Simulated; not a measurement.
# Bi_P in AgP2 (P2_1/c), charge −1

Wanted: the geometry of Bi_P at charge −1 in AgP2 (P2_1/c), and the states that it brings. We take a cell of 48 host atoms with 1 P taken out and 1 Bi put in.

Method: plane-wave PAW DFT, PBEsol and LDA; relaxation and single points of a defect supercell at fixed charge in a uniform background.

Most raw output is cut from this account.

**1. Starting point**

The cell holds 48 atoms: 16 Ag, 31 P and 1 Bi. Cell: a = 12.702 Å, b = 9.214 Å, c = 12.702 Å, α = 114.0°, β = 133.4°, γ = 91.4°. It derives from AgP2 (space group P2_1/c). Nearest the centre at fractional (0.258, 0.505, 0.345): Bi30 at 0.00 Å, P37 at 2.20 Å, P34 at 2.21 Å, P21 at 2.23 Å, Ag16 at 2.46 Å, P46 at 3.31 Å, P25 at 3.47 Å, P27 at 3.47 Å. The cell carries charge −1.

The host's dielectric constants go in as inputs: principal values (14.66, 15.66, 16.75) for the electrons alone, (15.10, 17.79, 16.13) with the ions, computed on the host (DFPT, PBEsol).

The cell's shortest repeat is 9.2 Å.

The run is spin-polarised, with the moment locked to 1 μB.

**2. Relaxation, PBEsol**

Each atom starts 0.05 Å or so off its site in a random direction. Forces are taken at the zone centre alone. The cell holds 1 electron more than the neutral one, with a uniform background that keeps it neutral on the whole. The electron count is odd, so at least one spin is unpaired; this run locks the moment at 1 μB.

qm1_M1.relax/input.yaml reads:

```yaml
crystal:
  lattice:
    - [-9.24036559, 5.0204456, 7.12328091]
    - [3.04532869, -5.0204456, 7.10123043]
    - [9.24036559, 5.0204456, -7.12328091]
  atoms:
    - { symbol: Ag, position: [0.07277896, 0.47943383, 0.45230513] }
    - { symbol: Ag, position: [0.07277896, 0.97943383, 0.95230513] }
    - { symbol: Ag, position: [0.57277896, 0.47943383, 0.95230513] }
    - { symbol: Ag, position: [0.57277896, 0.97943383, 0.45230513] }
    - { symbol: Ag, position: [0.4728713, 0.27056617, 0.34334513] }
    - { symbol: Ag, position: [0.4728713, 0.77056617, 0.84334513] }
    - { symbol: Ag, position: [0.9728713, 0.27056617, 0.84334513] }
    - { symbol: Ag, position: [0.9728713, 0.77056617, 0.34334513] }
[... 36 atom lines left out ...]
    - { symbol: P, position: [0.26759753, 0.26549928, 0.73044956] }
    - { symbol: P, position: [0.26759753, 0.76549928, 0.23044956] }
    - { symbol: P, position: [0.76759753, 0.26549928, 0.23044956] }
    - { symbol: P, position: [0.76759753, 0.76549928, 0.73044956] }
  supercell: [1, 1, 1]
  defects: [{ substitution: { at: 29, symbol: Bi } }]
total_charge: -1
basis:
  ecutwfc: 420
  xc_grid: 2
hamiltonian:
  xc: pbesol
kpoints:
  mp_grid: { grid: [1, 1, 1] }
magnetization:
  spin_polarized: true
  initial_magnetization: 1
  spin_locking: { lock_magnetization: hard }
scf:
  occupations: { method: fixed }
  max_iter: 100
output:
  forces: true
  charged_corrections:
    epsilon: [[14.66, 0.0, -0.04], [0.0, 16.75, 0.0], [-0.04, 0.0, 15.66]]
    static_epsilon: [15.1, 17.79, 16.13]
relax:
  f_tol: 0.02
  max_steps: 80
  random_displacement: { amplitude: 0.05, seed: 2217 }
checkpoint:
  write: "../qm1_M1.relax.run"
  compress: false
  write_wavefunctions: true
  write_every: 100000
```

Run with:

```console
$ dft run input.yaml --threads 4 --pin off --max-ram 6594MiB --backend cpu --events-out ev --progress --plain --runs-dir out
```

The job ended after 50 s (4 threads of AMD EPYC 9R45, shared host; peak memory 2 GiB).

Step by step:

| step | energy less that of the first step (eV) | largest force component (eV/Å) |
| --- | --- | --- |
| 1 | 0.0000 | 6.6241 |
| 2 | -3.9052 | 1.8047 |
| 3 | -4.8317 | 0.6826 |
| 4 | -5.1136 | 0.5401 |
| 5 | -5.2619 | 0.1254 |
| 6 | -5.2491 | 0.2239 |
| 7 | -5.2823 | 0.0282 |
| 8 | -5.2862 | 0.0267 |
| 9 | -5.2857 | 0.0627 |
| 10 | -5.2868 | 0.0629 |
| 11 | -5.2878 | 0.0111 |
| 12 | -5.2878 | 0.0111 |

Relaxation steps 6, 9 were tried and not accepted.

The atoms that moved most (Å, from the sites as typed, ahead of the random displacement, the mean shift of all atoms taken out):

| atom | dx | dy | dz | length |
| --- | --- | --- | --- | --- |
| Ag16 | 0.380 | 0.669 | 0.247 | 0.808 |
| Bi30 | 0.268 | 0.166 | 0.260 | 0.409 |
| P34 | 0.186 | -0.216 | -0.083 | 0.297 |
| Ag6 | -0.060 | 0.033 | -0.224 | 0.234 |
| P21 | -0.114 | -0.150 | 0.109 | 0.218 |
| Ag9 | -0.077 | 0.021 | -0.195 | 0.211 |
| P37 | -0.045 | 0.179 | -0.085 | 0.203 |
| Ag8 | -0.018 | -0.201 | 0.010 | 0.202 |

The largest force component ends at 0.0111 eV/Å, within the tolerance of 0.02 eV/Å. The energy fell by 5.29 eV, counted from the randomly displaced start.

Neighbours of Bi30 at the end:

| atom | distance (Å) |
| --- | --- |
| P34 | 2.602 |
| P21 | 2.603 |
| P37 | 2.636 |
| Ag16 | 2.883 |
| P46 | 3.378 |
| Ag9 | 3.451 |
| P42 | 3.455 |
| Ag1 | 3.485 |

**3. Single point**

This run also reports how far each state near the gap is spread, and the spin density at the nuclei.

qm1_M1.point/input.yaml reads:

```yaml
crystal:
  checkpoint: "../qm1_M1.relax.run"
  host: checkpoint
total_charge: -1
basis:
  ecutwfc: 420
  xc_grid: 2
hamiltonian:
  xc: pbesol
kpoints:
  mp_grid: { grid: [1, 1, 1] }
magnetization:
  spin_polarized: true
  initial_magnetization: 1
  spin_locking: { lock_magnetization: hard }
scf:
  occupations: { method: fixed }
  max_iter: 100
output:
  forces: true
  eigenvalues: true
  charged_corrections:
    epsilon: [[14.66, 0.0, -0.04], [0.0, 16.75, 0.0], [-0.04, 0.0, 15.66]]
    static_epsilon: [15.1, 17.79, 16.13]
    defect_position: [0.254873, 0.502088, 0.341216]
  eigenstates: { localisation: true }
  populations: true
  efg: {}
checkpoint:
  read: "../qm1_M1.relax.run"
  write: "../qm1_M1.point.run"
  compress: false
  write_wavefunctions: false
  write_every: 100000
```

Run time: 8.9 s. Hardware: 4 threads; peak memory 1.9 GiB; 31 s of CPU time.

States next to the filling edge at the first k-point, on the run's own zero (eigenstates.tsv). The participation number counts the atoms that a state is spread over, of 48; bands count from 0.

| spin | band | energy (eV) | occupation | participation | largest share on | share |
| --- | --- | --- | --- | --- | --- | --- |
| down | 231 | 9.948 | 1.00 | 32.4 | P35 | 0.08 |
| down | 232 | 10.017 | 1.00 | 30.1 | P39 | 0.07 |
| down | 233 | 10.103 | 1.00 | 35.4 | P47 | 0.06 |
| down | 234 | 10.353 | 1.00 | 40.1 | P18 | 0.05 |
| down | 235 | 10.488 | 1.00 | 39.4 | P48 | 0.05 |
| down | 236 | 10.600 | 1.00 | 43.2 | P21 | 0.04 |
| down | 237 | 11.660 | 0.00 | 44.3 | P20 | 0.03 |
| down | 238 | 11.822 | 0.00 | 34.3 | Bi30 | 0.06 |
| down | 239 | 11.904 | 0.00 | 41.1 | P26 | 0.05 |
| down | 240 | 11.919 | 0.00 | 40.7 | P27 | 0.04 |
| down | 241 | 11.985 | 0.00 | 41.3 | P17 | 0.04 |
| up | 232 | 9.996 | 1.00 | 30.3 | P39 | 0.07 |
| up | 233 | 10.082 | 1.00 | 35.4 | P47 | 0.06 |
| up | 234 | 10.332 | 1.00 | 40.2 | P18 | 0.05 |
| up | 235 | 10.468 | 1.00 | 39.3 | P48 | 0.05 |
| up | 236 | 10.585 | 1.00 | 43.3 | P21 | 0.04 |
| up | 237 | 11.586 | 1.00 | 43.3 | P20 | 0.04 |
| up | 238 | 11.795 | 0.00 | 35.1 | Bi30 | 0.06 |
| up | 239 | 11.877 | 0.00 | 40.8 | P26 | 0.05 |
| up | 240 | 11.889 | 0.00 | 40.3 | P27 | 0.04 |
| up | 241 | 11.960 | 0.00 | 41.1 | P17 | 0.04 |
| up | 242 | 12.011 | 0.00 | 33.0 | P25 | 0.06 |

Under PBEsol at the zone centre alone, the highest filled state is spin up, spread over 43 of 48 atoms, and the lowest empty one, 0.07 eV above it, is spin down, spread over 44 of 48 atoms.

Valence electrons by atom (Löwdin), nearest atoms first, with the excess over far atoms of the same element, which can also hold differences between inequivalent host sites (the log counts sites from 0):

| atom | distance from the centre (Å) | electrons | excess |
| --- | --- | --- | --- |
| Bi30 | 0.41 | 14.737 | - |
| P37 | 2.36 | 5.438 | 0.303 |
| P21 | 2.44 | 5.091 | -0.043 |
| P34 | 2.50 | 5.427 | 0.293 |
| Ag16 | 3.25 | 18.529 | 0.067 |
| P46 | 3.44 | 5.303 | 0.169 |
| P27 | 3.48 | 4.946 | -0.188 |
| Ag1 | 3.49 | 18.470 | 0.007 |

The atoms' spheres hold 0.41 of the 1 μB, none over 0.03 μB.

Contact couplings A = (2/3) μ0 ge μB gN μN ρs / (2S h), for each element's most abundant magnetic isotope:

| atom | isotope | distance from the centre (Å) | contact spin density (e/Å³) | A (MHz) |
| --- | --- | --- | --- | --- |
| P48 | 31P | 4.36 | 1.26 | 339.5 |
| P45 | 31P | 6.08 | 1.11 | 297.5 |
| P38 | 31P | 5.20 | 1.00 | 268.4 |
| P34 | 31P | 2.50 | 0.957 | 256.9 |
| P35 | 31P | 6.04 | 0.690 | 185.2 |
| P41 | 31P | 3.52 | 0.633 | 170.0 |
| P42 | 31P | 3.84 | 0.602 | 161.4 |
| P39 | 31P | 4.64 | 0.555 | 149.0 |
| P40 | 31P | 6.67 | 0.540 | 144.9 |
| P22 | 31P | 4.75 | 0.533 | 142.9 |

**4. Levels and charges at this geometry, LDA**

LDA on the same structure is run to see how far the result rests on the functional, though not on the errors that semilocal functionals share. This run also reports how far each state near the gap is spread, and the spin density at the nuclei.

qm1_M1.lda/input.yaml, as its differences from qm1_M1.point/input.yaml of step 3:

```diff
@@ -8,3 +8,3 @@
 hamiltonian:
-  xc: pbesol
+  xc: lda
 kpoints:
@@ -16,3 +16,3 @@
 scf:
-  occupations: { method: fixed }
+  occupations: { method: fermi_dirac, width: 0.01 }
   max_iter: 100
@@ -29,4 +29,3 @@
 checkpoint:
-  read: "../qm1_M1.relax.run"
-  write: "../qm1_M1.point.run"
+  write: "../qm1_M1.lda.run"
   compress: false
```

It took 13 s on 4 threads; peak memory 1.8 GiB.

Under LDA at the zone centre alone the largest force component on this structure is 0.09 eV/Å.

Under LDA at the zone centre alone, the highest filled state is spin up, spread over 43 of 48 atoms, and the lowest empty one, 0.05 eV above it, is spin down, spread over 44 of 48 atoms.

The atoms' spheres hold 0.43 of the 1 μB, none over 0.03 μB.

Contact couplings A = (2/3) μ0 ge μB gN μN ρs / (2S h), for each element's most abundant magnetic isotope:

| atom | isotope | distance from the centre (Å) | contact spin density (e/Å³) | A (MHz) |
| --- | --- | --- | --- | --- |
| P48 | 31P | 4.36 | 1.32 | 353.2 |
| P45 | 31P | 6.08 | 1.16 | 311.3 |
| P38 | 31P | 5.20 | 1.02 | 273.8 |
| P34 | 31P | 2.50 | 1.000 | 268.3 |
| P35 | 31P | 6.04 | 0.728 | 195.4 |

**5. What came out**

* charge: −1
* total moment: 1.00 μB, locked in the input
* energy gained in the first finished relaxation of this state as set up: 5.29 eV, from the randomly displaced start
* largest displacement from the ideal sites (PBEsol): 0.81 Å
* neighbours of Bi30 (PBEsol): P 2.60, P 2.60, P 2.64, Ag 2.88, P 3.38, Ag 3.45, P 3.45, Ag 3.49 Å
* move of Bi30 off its site: 0.41 Å
* highest filled state at the first k-point (PBEsol, zone centre alone): spin up, spread over 43 of 48 atoms
* lowest empty state at the first k-point (PBEsol, zone centre alone): 0.07 eV above it, spin down, spread over 44 of 48 atoms
* highest filled state at the first k-point (LDA, zone centre alone): spin up, spread over 43 of 48 atoms
* lowest empty state at the first k-point (LDA, zone centre alone): 0.05 eV above it, spin down, spread over 44 of 48 atoms

In words: At charge −1 the cell relaxes by 5.29 eV from its start (a figure that depends in part on that start) in its first finished relaxation; after the last one (PBEsol) atoms stand up to 0.81 Å from the ideal sites; at the first k-point (PBEsol, zone centre alone) the highest filled state is spread over 43 of 48 atoms and the lowest empty one lies 0.07 eV above it. The energy fell by 5.288 eV from the randomly displaced start; against the sites as typed, Ag16 ends farthest off, by 0.81 Å, once the mean shift is taken out. Under PBEsol the spin or a carrier reads as spread out; as far as it is, those hyperfine couplings shrink as the cell grows and aren't those of a centre alone. Under LDA the spin or a carrier reads as spread out; as far as it is, those hyperfine couplings shrink as the cell grows and aren't those of a centre alone. Keep in mind (PBEsol results): sampling at the zone centre alone can move energies of charged and open-shell states by tenths of an eV or more in cells of this size; PBEsol makes the gap too small and tends to spread out bound carriers; spin–orbit coupling, which can matter with heavy atoms, is left out.

[Logs are printed without paths, hosts, clocks, repeated set-up lines and the standing remarks that a program may print on its own settings, such as how far it seeks lower states.]

[Hosts, paths, dates, database ids (printed as entryN), source tags and the programs' standing remarks are cut or masked in the printed files.]

[A defect's name tells the site on which it was built; relaxed atoms can leave that site.]

[For some hosts the program warned that the k-mesh of the response run may be too coarse for force constants and the static dielectric constant; such warnings are not shown here.]
